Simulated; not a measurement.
# Magnetic state of LuZnFeO4 from several starts, part 2 of 2

Wanted: the moments of LuZnFeO4 and the energy of each order that was tried.

Plane-wave spin-polarised DFT; first run at LDA with U = 4.5 eV on Fe d; each input names its own settings.

So far, largest site moment (μB): step 2 (start 1: ferro +) 3.87.

In doubt: couplings from runs with rigid moments are approximate, which bears on exchange couplings and what follows from them.

## 3. Run 2 (antiferro q=(0,0,1/2) +−)

Level of this step: LDA with U = 4.5 eV on Fe d; plane-wave spin-polarised DFT, collinear, default PAW files, self-consistent single point.

Wavevectors q are in fractions of the reciprocal vectors of the first cell as typed.

Opposed moments come next; the k mesh has the same density, so that energies compare.

To compare like with like, the orbital state of the lowest run so far is carried over.

This order needs a doubled cell of 14 atoms.

The input, input.yaml:

```yaml
crystal:
  lattice:
    - [1.71440242, 0.9898106987, 8.6070278776]
    - [-1.71440242, 0.9898106987, 8.6070278776]
    - [0.0, -3.9592427946, 17.2140557552]
  atoms:
    - { symbol: Lu, position: [0.003035, 0.003035, 0.0015175] }
    - { symbol: Lu, position: [0.003035, 0.003035, 0.5015175] }
    - { symbol: Zn, position: [0.219243, 0.219243, 0.1096215] }
    - { symbol: Zn, position: [0.219243, 0.219243, 0.6096215] }
    - { symbol: Fe, position: [0.78665, 0.78665, 0.393325], spin: 4.0 }
    - { symbol: Fe, position: [0.78665, 0.78665, 0.893325], spin: -4.0 }
    - { symbol: O, position: [0.120009, 0.120009, 0.0600045] }
    - { symbol: O, position: [0.120009, 0.120009, 0.5600045] }
    - { symbol: O, position: [0.86503, 0.86503, 0.432515] }
    - { symbol: O, position: [0.86503, 0.86503, 0.932515] }
    - { symbol: O, position: [0.296212, 0.296212, 0.148106] }
    - { symbol: O, position: [0.296212, 0.296212, 0.648106] }
    - { symbol: O, position: [0.70982, 0.70982, 0.35491] }
    - { symbol: O, position: [0.70982, 0.70982, 0.85491] }
magnetization:
  spin_polarized: true
kpoints:
  mp_grid: { grid: [8, 8, 4] }
hamiltonian:
  xc: lda
  hubbard:
    occupation_matrices:
      a2_more:
        matrix:
          - [0.9939, 0.0, 0.0, 0.0, 0.0]
          - [0.0, 0.998, 0.0, 0.0, 0.0]
          - [0.0, 0.0, 0.998, 0.0, 0.0]
          - [0.0, 0.0, 0.0, 0.9963, 0.0]
          - [0.0, 0.0, 0.0, 0.0, 0.9963]
      a2_less:
        matrix:
          - [0.3489, 0.0, 0.0, 0.0, 0.0]
          - [0.0, 0.1241, 0.0, 0.0, 0.0017]
          - [0.0, 0.0, 0.1241, 0.0017, 0.0]
          - [0.0, 0.0, 0.0017, 0.1589, 0.0]
          - [0.0, 0.0017, 0.0, 0.0, 0.1589]
    sites:
      - { site: 4, l: d, u_eff: 4.5, starting_ns: [{ spin: up, occupation_matrix: a2_more }, { spin: down, occupation_matrix: a2_less }] }
      - { site: 5, l: d, u_eff: 4.5, starting_ns: [{ spin: up, occupation_matrix: a2_less }, { spin: down, occupation_matrix: a2_more }] }
    projectors: ortho-atomic
scf:
  occupations: { method: fermi_dirac, width: 0.05 }
  lower_state_search: "off"
checkpoint:
  write: ground.run
  compress: false
  write_wavefunctions: false
  write_every: 100000
```

Started as:

```bash
dft run input.yaml --threads 4 --pin off --max-ram 8192MiB --backend cpu --events-out ev --progress --plain --runs-dir out
```

Numbers of over 12 decimals in the logs are rounded to 6 here.

Output:

```text
[...]
Crystal: 14 atoms, lattice volume = 175.267 Å³
Basis set: ecut = 420 eV, 3435 PW (Γ), FFT grids on a1−a2, a2, −a1−a2+a3
Bands: 98, of which v1, the nominal top of the filled ones, is band 77 counted from 1 (76 counted from 0)
Symmetry: 2 space group operations
[...]
k-points: 78 of 256 (time reversal used)
[...]
Starting moments: Σ|m| = 8 μB on 2 of 14 sites
Starting magnetic order: antiferromagnet; a translation exchanges its spin sublattices: spin-degenerate at every k-point
[...]
SCF iter   1: F=—  HF=-48778.348406 eV  |F-HF|=—  |Δ(HF+E_count)|=         —  Δρ=7.27e-2 (↑7.27e-2 ↓7.27e-2)  dr2=1.21e2  dr2_m=5.67e-1  M=0.000 μB ∫|m|=8.668 μB  β_m=1.00  ethr=3.10e-3  ⟨swp⟩=5.0  Hψ=32194  notcnv=0  defer=19
[...]
SCF iter  15: F=—  HF=-48765.521281 eV  |F-HF|=—  |Δ(HF+E_count)|=   1.46e-4  Δρ=2.23e-4 (↑2.23e-4 ↓2.23e-4)  dr2=1.33e-5  dr2_m=7.49e-5  M=0.000 μB ∫|m|=9.048 μB  β_m=0.30  ethr=2.92e-8  ⟨swp⟩=2.9  Hψ=12847  notcnv=0  defer=1074
[...]
spin-set hold released at iteration 15 (site moments' squared step at or under half its running peak, from the soft ceiling on): the magnetisation degrees of freedom join the quasi-Newton model from the next iteration; the mixer history was flushed
SCF iter  16: F=—  HF=-48765.521357 eV  |F-HF|=—  |Δ(HF+E_count)|=   7.57e-5  Δρ=1.90e-4 (↑1.90e-4 ↓1.90e-4)  dr2=8.96e-6  dr2_m=5.59e-5  M=0.000 μB ∫|m|=9.047 μB  β_m=0.65  ethr=8.64e-9  ⟨swp⟩=2.1  Hψ=12664  notcnv=0  defer=1074
[...]
SCF iter  20: F=-48765.521450 eV  HF=-48765.521450 eV  |F-HF|=8.08e-8  |Δ(HF+E_count)|=   9.34e-8  Δρ=4.89e-6 (↑4.89e-6 ↓4.89e-6)  dr2=8.87e-8  dr2_m=1.57e-8  M=0.000 μB ∫|m|=9.048 μB  ethr=6.49e-11  ⟨swp⟩=3.5  Hψ=29701  notcnv=0
SCF 1 converged in 20 iterations: F = -48765.521450 eV  dr2 = 8.87e-8
[...]
SCF converged after 20 iterations
Magnetization: 0.0000 μB (77.0000 up, 77.0000 down)
Absolute magnetization: 9.0526 μB (∫|ρ↑−ρ↓|, with the PAW one-centre terms)
[...]
Per-site moments (μB) at R_I (Å): [(-0.00210248, 0.921639), (0.00210248, 0.921639), (-0.00171989, 0.819812), (0.00171989, 0.819812), (3.781725, 0.816594), (-3.781725, 0.816594), (-0.090219, 0.816594), (0.090219, 0.816594), (0.092256, 0.834841), (-0.092256, 0.834841), (-0.00310144, 0.819812), (0.00310144, 0.819812), (0.100582, 0.818331), (-0.100582, 0.818331)]
Free energy (F): -48765.521450 eV
[...]
Internal energy: -48765.521450 eV  (E = F + TS)
E sigma→0 (E₀):  -48765.521450 eV
Entropy (-TS):   -0.000000 eV (-0.000 meV/atom)
Fermi energy:    9.931577 eV
[...]
--- Specified on-site occupations, and those of the state reported ---
  electrons in the specified blocks: 11.7948 specified, 11.9074 found
  site 5 (l=d) ↑: largest change of an orbital's occupation 0.0486; electrons 0.9149 specified, 0.9850 found; spectral distance 0.0632
  site 4 (l=d) ↓: largest change of an orbital's occupation 0.0486; electrons 0.9149 specified, 0.9850 found; spectral distance 0.0632
[...]
Occupation matrices written to <dir>
```

Wall time 1.8 min (4 threads of Arm Neoverse V1, shared host); peak memory 2.1 GiB; 7.3 min of CPU time.

Site moment by atom:

```
atom  site moment (μB)
 Lu1              0.00
 Lu2              0.00
 Zn3              0.00
 Zn4              0.00
 Fe5              3.78
 Fe6             -3.78
  O7             -0.09
  O8              0.09
  O9              0.09
 O10             -0.09
 O11              0.00
 O12              0.00
 O13              0.10
 O14             -0.10
```

The run ends antiferromagnetic, with moments up to 3.78 μB, 28.6 meV an atom below the first run in free energy.

## 4. Order 3, typed as ferro +

The density is converged from the given moments; the state reached depends on that start.

An open shell under U can end in several orbital states, so this order is run again from the occupation matrices of the lowest run so far.

The input, input.yaml:

```yaml
crystal:
  lattice:
    - [1.71440242, 0.9898106987, 8.6070278776]
    - [-1.71440242, 0.9898106987, 8.6070278776]
    - [0.0, -1.9796213973, 8.6070278776]
  atoms:
    - { symbol: Lu, position: [0.003035, 0.003035, 0.003035] }
    - { symbol: Zn, position: [0.219243, 0.219243, 0.219243] }
    - { symbol: Fe, position: [0.78665, 0.78665, 0.78665], spin: 4.0 }
    - { symbol: O, position: [0.120009, 0.120009, 0.120009] }
    - { symbol: O, position: [0.86503, 0.86503, 0.86503] }
    - { symbol: O, position: [0.296212, 0.296212, 0.296212] }
    - { symbol: O, position: [0.70982, 0.70982, 0.70982] }
magnetization:
  spin_polarized: true
kpoints:
  mp_grid: { grid: [8, 8, 8] }
hamiltonian:
  xc: lda
  hubbard:
    occupation_matrices:
      a2_more:
        matrix:
          - [0.9874, 0.0, 0.0, 0.0012, 0.0]
          - [0.0, 0.9979, 0.0, 0.0, 0.0]
          - [0.0, 0.0, 0.9979, 0.0, 0.0]
          - [0.0012, 0.0, 0.0, 0.9917, 0.0]
          - [0.0, 0.0, 0.0, 0.0, 0.9939]
      a2_less:
        matrix:
          - [0.3553, 0.0, 0.0005, -0.0006, 0.0]
          - [0.0, 0.1142, 0.0, 0.0, 0.0022]
          - [0.0005, 0.0, 0.1123, 0.0037, 0.0]
          - [-0.0006, 0.0, 0.0037, 0.2074, 0.0]
          - [0.0, 0.0022, 0.0, 0.0, 0.1958]
    sites:
      - { site: 2, l: d, u_eff: 4.5, starting_ns: [{ spin: up, occupation_matrix: a2_more }, { spin: down, occupation_matrix: a2_less }] }
    projectors: ortho-atomic
scf:
  occupations: { method: fermi_dirac, width: 0.05 }
  lower_state_search: "off"
checkpoint:
  write: ground.run
  compress: false
  write_wavefunctions: false
  write_every: 100000
```

Output:

```text
[...]
Free energy (F): -24382.560395 eV
[...]
Internal energy: -24382.560284 eV  (E = F + TS)
E sigma→0 (E₀):  -24382.560340 eV
Entropy (-TS):   -0.000111 eV (-0.016 meV/atom)
Fermi energy:    9.664026 eV
[...]
--- Specified on-site occupations, and those of the state reported ---
  electrons in the specified blocks: 5.9538 specified, 5.8975 found
[...]
Occupation matrices written to <dir>
[key lines of the parts left out:]
SCF converged after 20 iterations
Magnetization: 4.9997 μB (40.9999 up, 36.0001 down)
```

It took 87 s on 4 threads; peak memory 1.2 GiB; 5.5 min of CPU time.

Site moment by atom:

```
atom  site moment (μB)
 Lu1              0.01
 Zn2              0.01
 Fe3              3.87
  O4              0.33
  O5              0.12
  O6              0.02
  O7              0.12
```

The run ends ferromagnetic, with moments up to 3.87 μB.

It ends on the same state as the earlier run of this order.

## 5. Ranking

Lowest of the starts tried; no proof of the ground state. Ranking, by row:

```
             typed order        final state  order kept  energy over the lowest (meV an atom)  energy (meV a magnetic atom)  largest moment (μB)  net moment (μB a cell)  atoms
antiferro q=(0,0,1/2) +-  antiferromagnetic         yes                                     0                             0                3.782                       0     14
                 ferro +      ferromagnetic         yes                                 28.62                         200.3                3.871                       5      7
```

## 6. Results

* lowest state found: antiferromagnetic (typed antiferro q=(0,0,1/2) +−)
* largest site moment in that state: 3.78 μB
* net moment a cell in that state: 0 μB
* next state: ferromagnetic, 200 meV a magnetic atom higher

**Reading.** Of the runs that finished, the antiferromagnetic state from the start «antiferro q=(0,0,1/2) +−» lies lowest, with moments up to 3.78 μB, 200 meV a magnetic atom below the next, a ferromagnetic state. The moments on Fe change by no more than 3 % between the orders, so they keep their size. A coupling run on the lowest state with moments reads a negative rotation (-35 meV a cell at q = (0.00, 0.30, 0.40) of its cell, a point of a coarse mesh), so another order, collinear or not, may lie lower; for orders in the ranking the self-consistent energies outweigh this reading.

**Limits.** Only 2 distinct end states were reached, which is no proof of the ground state: further patterns and wavevectors are not in the ranking. The cell is a computed entry of a database, at its computed volume; whether it is the phase that this substance takes at low temperature was not checked, so the results belong to this structure alone. The program's own search for lower states was off in the run that this rests on.

[Logs and program files are shortened in this print: banners, set-up blocks, solver, clock and traceback lines can be left out without a mark of their own.]

[Logs are printed without paths, hosts, clocks, repeated set-up lines and the standing remarks that a program may print on its own settings, such as how far it seeks lower states.]

[Hosts, paths, dates, database ids (printed as entryN), source tags and the programs' standing remarks are cut or masked in the printed files.]

[Where a cell is said to come from a database of computed structures, the database is the Materials Project.]
